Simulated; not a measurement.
# Screened interactions in LiVSe2 (P-3m1)

Aim: U, U′ and J for the V t2g shell of LiVSe2 (P-3m1).

Calculated with an electronic-structure code; non-magnetic LDA, then constrained RPA, plane waves, PAW.

### Step 1. The starting structure

It takes space group P-3m1 (No. 164, trigonal). Conventional cell: a = 3.534 Å, b = 3.534 Å, c = 6.459 Å, α = 90.00°, β = 90.00°, γ = 120.00°. Nearest to Li lie 6 Se at 2.67 Å. Nearest to V lie 6 Se at 2.54 Å. Nearest to Se lie 3 V at 2.54 Å and 3 Li at 2.67 Å. Farther neighbours and most contacts between anions are not listed.

The cell and positions are those that the Materials Project relaxed with its own functionals (PBE, PBE+U or r2SCAN), kept fixed. At the settings of the band run the largest force is still 0.40 eV/Å. The default PAW set here is soft_2. Its files were made with PBE.

### Step 2. LDA bands and orbital weights

This step: DFT, LDA, plane waves, PAW.

Input file input.yaml:

```yaml
crystal:
  lattice:
    - [2.49907485, -1.0e-08, -2.49907488]
    - [-2.49907485, 2.49907488, 1.0e-08]
    - [3.72919722, 3.72919717, 3.72919717]
  atoms:
    - { symbol: Li, position: [0.0, 0.0, 0.5] }
    - { symbol: V, position: [0.0, 0.0, 0.0] }
    - { symbol: Se, position: [0.33333333, 0.66666667, 0.233269] }
    - { symbol: Se, position: [0.66666667, 0.33333333, 0.766731] }
kpoints:
  mp_grid: { grid: [12, 12, 4] }
  band_path:
    path:
      - [[0.0, 0.0, 0.0], [0.5, 0.0, 0.0], [0.33333333, 0.33333333, 0.0], [0.0, 0.0, 0.0], [0.0, 0.0, 0.5], [0.5, 0.0, 0.5], [0.33333333, 0.33333333, 0.5], [0.0, 0.0, 0.5]]
      - [[0.5, 0.0, 0.5], [0.5, 0.0, 0.0]]
      - [[0.33333333, 0.33333333, 0.5], [0.33333333, 0.33333333, 0.0]]
    npoints: 10
hamiltonian:
  xc: lda
scf:
  occupations: { method: gaussian, width: 0.08 }
  n_extra_bands: 19
  max_iter: 150
output:
  eigenvalues: true
  forces: true
  stress: true
  fatbands: true
  write_density: true
  write_potential: true
  elf: true
  volumetric_format: npy
```

The run is started by

```sh
$ dft run input.yaml --threads 4 --pin off --max-ram 9216MiB --backend cpu --events-out ev --progress --plain --runs-dir out
```

Numbers of over 12 decimals in the logs are rounded to 6 here.

Output:

```text
scf.n_extra_bands = 19 over 24 filled bands (N_el = 48.0): the run solves 43 bands
Engine: dft, aarch64-unknown-linux-gnu
Pseudopotentials: kind: paw
Pseudopotential: Li, paw, valence charge 3, recommended cutoff 420 eV (normal), Li.paw
Pseudopotential: V, paw, valence charge 13, recommended cutoff 420 eV (normal), V.paw
Pseudopotential: Se, paw, valence charge 16, recommended cutoff 420 eV (normal), Se.paw
Functional definition: SPW92
  exchange = slater_x
  correlation = pw_c
Crystal: 4 atoms, lattice volume = 69.871 Å³
Basis set: ecut = 420 eV, 1335 PW (Γ)
Bands: 43, of which v1, the nominal top of the filled ones, is band 24 counted from 1 (23 counted from 0)
Symmetry: 12 space group operations
Space group: P-3m1 (ITA 164), of the structure as read, at distance tolerance 4.1e-5 Å
k-points: 69 of 576
Non-local potential: Li, projectors of the file, l = 0: 3, l = 1: 2, l = 2: 1
Non-local potential: V, projectors of the file, l = 0: 3, l = 1: 2, l = 2: 3, l = 3: 1
Non-local potential: Se, projectors of the file, l = 0: 2, l = 1: 2, l = 2: 3, l = 3: 1
PAW form: soft (Blöchl's): semilocal exchange-correlation on the pseudo side does not see the compensation charge
PAW frozen core: V, regenerated for the run's functional, and the local potential with it (the file was generated under x = pbe(κ = 0.804, μ = 0.219515), c = pbe(β = 0.066725))
PAW frozen core: Se, regenerated for the run's functional, and the local potential with it (the file was generated under x = pbe(κ = 0.804, μ = 0.219515), c = pbe(β = 0.066725))
PAW one-centre angular grid: Li, 110 points (default); XC on 64 Gauss nodes
PAW one-centre angular grid: V, 590 points (default); XC on 64 Gauss nodes
PAW one-centre angular grid: Se, 590 points (default); XC on 64 Gauss nodes
Initial density: superposition of atomic densities (neutral atoms: chi_scale 0, normalization atom), corrected by the library's trained network
Initial wavefunctions: pseudopotential atomic-orbital guess
Functional: x = slater, c = lda
SCF iter   1: F=—  HF=-13832.188482 eV  |F-HF|=—  |Δ(HF+E_count)|=         —  Δρ=6.92e-3  dr2=1.13e-2  ethr=1.77e-3  ⟨swp⟩=5.1  Hψ=11607  notcnv=0  defer=424
preconditioner: auto → Kerker (q_TF=auto, 2.563 Å⁻¹)  [metal: Δε(μ)=0.012 eV  Ē_g=14.165 eV  σ=0.080 eV  W_gap=0.09  n_scr=22 (ndim 8)  ℏωp=18.8 eV  f_vac=0.004  D(μ)=1.89/eV (n_scr^D=10)]
SCF iter   2: F=—  HF=-13832.182146 eV  |F-HF|=—  |Δ(HF+E_count)|=   6.34e-3  Δρ=3.08e-3  dr2=3.12e-3  ethr=2.36e-5  ⟨swp⟩=2.3  Hψ=4475  notcnv=0  defer=525
SCF iter   3: F=—  HF=-13832.181105 eV  |F-HF|=—  |Δ(HF+E_count)|=   1.04e-3  Δρ=1.07e-3  dr2=8.10e-4  ethr=6.50e-6  ⟨swp⟩=2.0  Hψ=2269  notcnv=0  defer=525
SCF iter   4: F=—  HF=-13832.181040 eV  |F-HF|=—  |Δ(HF+E_count)|=   6.55e-5  Δρ=4.00e-4  dr2=1.92e-4  ethr=1.69e-6  ⟨swp⟩=1.0  Hψ=2186  notcnv=0  defer=525
SCF iter   5: F=—  HF=-13832.181019 eV  |F-HF|=—  |Δ(HF+E_count)|=   2.03e-5  Δρ=6.10e-5  dr2=2.58e-6  ethr=4.00e-7  ⟨swp⟩=1.1  Hψ=2193  notcnv=0  defer=525
SCF iter   6: F=—  HF=-13832.181027 eV  |F-HF|=—  |Δ(HF+E_count)|=   7.41e-6  Δρ=2.18e-5  dr2=3.77e-7  ethr=5.37e-9  ⟨swp⟩=2.0  Hψ=3791  notcnv=0  defer=525
SCF iter   7: F=—  HF=-13832.181027 eV  |F-HF|=—  |Δ(HF+E_count)|=   1.81e-7  Δρ=1.03e-5  dr2=1.41e-7  ethr=2.08e-10  ⟨swp⟩=14.2  Hψ=22081  notcnv=0
SCF iter   8: F=-13832.181026 eV  HF=-13832.181026 eV  |F-HF|=6.45e-9  |Δ(HF+E_count)|=   1.89e-8  Δρ=3.80e-6  dr2=1.56e-8  ethr=2.08e-10  ⟨swp⟩=6.6  Hψ=12627  notcnv=0
SCF 1 converged in 8 iterations: F = -13832.181026 eV  dr2 = 1.56e-8
  greatest PAW one-centre occupation: 1.000 electrons in one spin orbital (limit 2), on the Li atom at site 0 (counted from 0), in its partial waves of l = 0
NSCF: frozen V_eff on 93 k-points
SCF converged after 8 iterations
Free energy (F): -13832.181026 eV
Harris-Foulkes:  -13832.181026 eV  (|F-HF|=6.45e-9)
Internal energy: -13832.174792 eV  (E = F + TS)
E sigma→0 (E₀):  -13832.177909 eV
Entropy (-TS):   -0.006235 eV (-1.559 meV/atom)
Fermi energy:    10.192163 eV
--- Per-component energies (eV) ---
  E_band       = -1023.677068
  E_kinetic    = 596.907053
  E_local      = -6390.740678  (includes V_loc(G=0)·N_el)
  E_nonlocal   = -1251.750504
  E_hartree    = 3090.809285
  E_xc         = -348.051212
  E_vxc        = -376.914918  (∫ρ·V_xc dr)
  E_paw        = -4734.017222  (= ΣΔE_a)
  E_vpaw       = 217.201344  (= ΣTr[D̂ρ^β])
  E_aug_tail   = -0.001077  (compensation charges beyond the density's cutoff)
  E_ewald      = -4800.111311
  E_core_change = 4.780874  (= ΣΔE_core)
  E_smearing   = -0.006235  (= −TS)
  E_closure    = -0.000000  (closes the sum)
  Σ components = -13832.181026   (vs F -13832.181026, Δ=0.00e0)
--- Forces (eV/Å), atoms counted from 1 ---
  atom   1  Li     0.00000000     0.00000000     0.00000000
  atom   2  V      0.00000000     0.00000000     0.00000000
  atom   3  Se    -0.23146416    -0.23146416    -0.23146416
  atom   4  Se     0.23146416     0.23146416     0.23146416
  max |Σ_I F_I| component: 0.00e0 eV/Å
--- Stress (GPa, compression-positive) ---
       -6.465819       0.226713       0.226713
        0.226713      -6.465819       0.226713
        0.226713       0.226713      -6.465819
  P = ⅓ Tr σ = -6.4658 GPa (-64.658 kbar)
--- Band table (eV; the first three rows and the last of 69) ---
  k-point 0: bands = [... 20 lower, 8.5279, 9.6973, 9.6973, 9.8001, 9.8001, 9.8034, 12.4450, 12.4450, ... 15 higher]
  k-point 1: bands = [... 20 lower, 7.5005, 9.6610, 9.6610, 9.7950, 9.7950, 10.1767, 12.5089, 12.5089, ... 15 higher]
  k-point 2: bands = [... 20 lower, 7.2173, 9.6296, 9.6296, 9.7852, 9.7852, 10.3225, 12.5745, 12.5745, ... 15 higher]
  k-point 68: bands = [... 20 lower, 6.1125, 6.9891, 6.9891, 10.3348, 10.3348, 10.3630, 12.1830, 12.1830, ... 15 higher]
```

The job ended after 6.2 s (4 threads of Arm Neoverse V1, shared host; peak memory 0.51 GiB).

In the SCF lines HF is the Harris–Foulkes energy and dr2 the Hartree energy of the density residual, in eV; the loop may stop once dr2 is under the threshold and the program's other checks hold. Hψ counts applications of the Hamiltonian.

Numbers from this step:

- pressure: -6.466 GPa

The electronic bands at the labelled points (eV, zero at the Fermi level):

| point | band 21 | band 22 | band 23 | band 24 | band 25 | band 26 | band 27 | band 28 |
| --- | --- | --- | --- | --- | --- | --- | --- | --- |
| Γ | -1.66 | -0.49 | -0.49 | -0.39 | -0.39 | -0.39 | 2.25 | 2.25 |
| halfway | -2.94 | -1.97 | -1.87 | -0.66 | 0.32 | 0.32 | 1.62 | 2.17 |
| M | -3.71 | -3.06 | -2.34 | -0.82 | 0.30 | 0.68 | 1.90 | 2.36 |
| halfway | -3.75 | -3.54 | -3.37 | -0.13 | 0.33 | 0.58 | 1.41 | 1.68 |
| K | -3.91 | -3.72 | -3.72 | 0.18 | 0.50 | 0.50 | 1.16 | 1.16 |
| halfway | -3.16 | -2.75 | -1.99 | -0.40 | 0.31 | 0.49 | 1.31 | 2.06 |
| Γ | -1.66 | -0.49 | -0.49 | -0.39 | -0.39 | -0.39 | 2.25 | 2.25 |
| halfway | -2.69 | -0.53 | -0.53 | -0.40 | -0.40 | -0.02 | 2.32 | 2.32 |
| A | -2.97 | -0.56 | -0.56 | -0.41 | -0.41 | 0.13 | 2.38 | 2.38 |
| halfway | -2.98 | -2.70 | -1.81 | -0.60 | 0.43 | 0.62 | 1.29 | 1.89 |
| L | -3.24 | -2.64 | -2.01 | -1.14 | 0.30 | 0.64 | 1.80 | 2.30 |
| halfway | -3.61 | -3.09 | -2.89 | -0.52 | 0.34 | 0.50 | 1.50 | 2.42 |
| H | -4.08 | -3.20 | -3.20 | 0.14 | 0.14 | 0.17 | 1.99 | 1.99 |
| halfway | -3.06 | -2.72 | -2.63 | -0.19 | 0.03 | 0.73 | 1.39 | 1.60 |
| A | -2.97 | -0.56 | -0.56 | -0.41 | -0.41 | 0.13 | 2.38 | 2.38 |
| jump to L | -3.24 | -2.64 | -2.01 | -1.14 | 0.30 | 0.64 | 1.80 | 2.30 |
| halfway | -3.17 | -3.16 | -2.16 | -0.93 | 0.30 | 0.66 | 2.07 | 2.15 |
| M | -3.71 | -3.06 | -2.34 | -0.82 | 0.30 | 0.68 | 1.90 | 2.36 |
| jump to H | -4.08 | -3.20 | -3.20 | 0.14 | 0.14 | 0.17 | 1.99 | 1.99 |
| halfway | -3.99 | -3.44 | -3.44 | 0.17 | 0.29 | 0.29 | 1.55 | 1.55 |
| K | -3.91 | -3.72 | -3.72 | 0.18 | 0.50 | 0.50 | 1.16 | 1.16 |

Of the projections kept (V 3d, Se 4p), the largest for each band there; the rest of the weight can lie on other orbitals:

| point | band 21 | band 22 | band 23 | band 24 | band 25 | band 26 | band 27 | band 28 |
| --- | --- | --- | --- | --- | --- | --- | --- | --- |
| Γ | Se 4p 0.98 | Se 4p 0.98 | Se 4p 0.98 | V 3d 0.98 | V 3d 0.98 | V 3d 0.87 | Se 4p 0.51 | Se 4p 0.51 |
| M | Se 4p 0.60 | Se 4p 0.56 | Se 4p 0.97 | V 3d 0.84 | V 3d 1.00 | V 3d 0.92 | V 3d 0.55 | V 3d 0.55 |
| K | Se 4p 0.96 | Se 4p 0.80 | Se 4p 0.80 | V 3d 0.92 | V 3d 0.84 | V 3d 0.84 | V 3d 0.70 | V 3d 0.70 |
| Γ | Se 4p 0.98 | Se 4p 0.98 | Se 4p 0.98 | V 3d 0.98 | V 3d 0.98 | V 3d 0.87 | Se 4p 0.51 | Se 4p 0.51 |
| A | V 3d 0.53 | Se 4p 0.99 | Se 4p 0.99 | V 3d 0.98 | V 3d 0.98 | V 3d 0.80 | Se 4p 0.52 | Se 4p 0.52 |
| L | Se 4p 0.60 | Se 4p 0.97 | Se 4p 0.97 | V 3d 0.86 | V 3d 1.00 | V 3d 0.93 | V 3d 0.58 | V 3d 0.64 |

Electrostatic potential energy in the ac plane at fractional y = 0.000, with atoms of Li and V within 0.2 Å of it. With pseudopotentials it is smooth inside the atoms' cores, unlike the true potential.

Ten even steps from '_' (-23 eV) to '@' (12 eV), each cell a mean:
```
..____::##@@@@@@@@%%**..__..
____..++%%@@@@@@@@@@##==..__
::--++##%%@@@@@@@@@@%%##==::
####%%@@@@%%%%%%%%@@@@%%%%##
@@@@@@@@@@%%####%%%%@@@@@@@@
@@@@@@@@@@%%######%%@@@@@@@@
@@@@@@@@@@%%%%##%%@@@@@@@@@@
@@@@@@@@@@@@@@%%@@@@@@@@@@@@
%%%%@@@@@@@@@@@@@@@@@@@@%%%%
==++##%%@@@@@@@@@@@@@@%%##++
__::++%%@@@@@@@@@@@@@@##==..
____--##@@@@@@@@@@@@@@**--__
__..==%%@@@@@@@@@@@@@@##--..
--==##%%@@@@@@@@@@@@@@%%**==
##%%%%@@@@@@@@@@@@@@@@@@%%%%
@@@@@@@@@@@@@@@@@@@@@@@@@@@@
@@@@@@@@@@@@%%%%%%@@@@@@@@@@
@@@@@@@@@@%%######%%@@@@@@@@
@@@@@@@@@@%%######%%@@@@@@@@
##%%%%@@@@%%%%%%%%%%@@@@%%%%
--==**%%%%@@@@@@@@@@%%##**==
____::++%%@@@@@@@@@@%%==..__
..____--##@@@@@@@@%%**::____
::..__::##@@@@@@@@%%**..__..
```
Columns run along a (3.5 Å; values clipped at the 3rd and 97th percentile), rows up along c (6.5 Å). Atoms in or near the plane, at fractional coordinates: Li at (0.00, 0.50), V at (0.00, 0.00).

ELF in the ac plane at fractional y = 0.000, with atoms of Li and V within 0.2 Å of it. It is the smooth field of the valence electrons, not physical close to the nuclei.

Ten even steps from '_' (0.02) to '@' (0.99), each cell a mean:
```
####**::__..::::::....--**##
****==....::======::..::==**
----....--++++**++==::..::--
......--++**********==::....
....::==******##****++--::..
....::==****####****++==::..
....::==++****##****++--::..
____..--++**********++--..__
______..==++++**++++--..____
--..____::--======--..____..
@@##::____..........____--%%
@@@@==__________________**@@
@@%%--______......______==@@
++::____..::------::..____--
______..--++++++++==--..____
____..--++**********==::..__
....::==++****##****++--::..
....::==****####****++==::..
....::==****####****++==::..
......--++**********++::....
::::....--++******++--....::
**++--....--==++==--....==++
####**::....::--::....--**##
**##**--__..::::......==####
```
Columns run along a (3.5 Å), rows up along c (6.5 Å). Atoms in or near the plane, at fractional coordinates: Li at (0.00, 0.50), V at (0.00, 0.00).

[end of part 1 of 2]

[Paths, hosts, dates, memory and timing lines, banners, echoed tables and standing remarks are left out of the program output.]

[Logs are printed without paths, hosts, clocks, repeated set-up lines and the standing remarks that a program may print on its own settings, such as how far it seeks lower states.]

[Runs of the session that timed out or met a known fault of the program may be left out.]

[Hosts, paths, dates, database ids (printed as entryN), source tags and the programs' standing remarks are cut or masked in the printed files.]
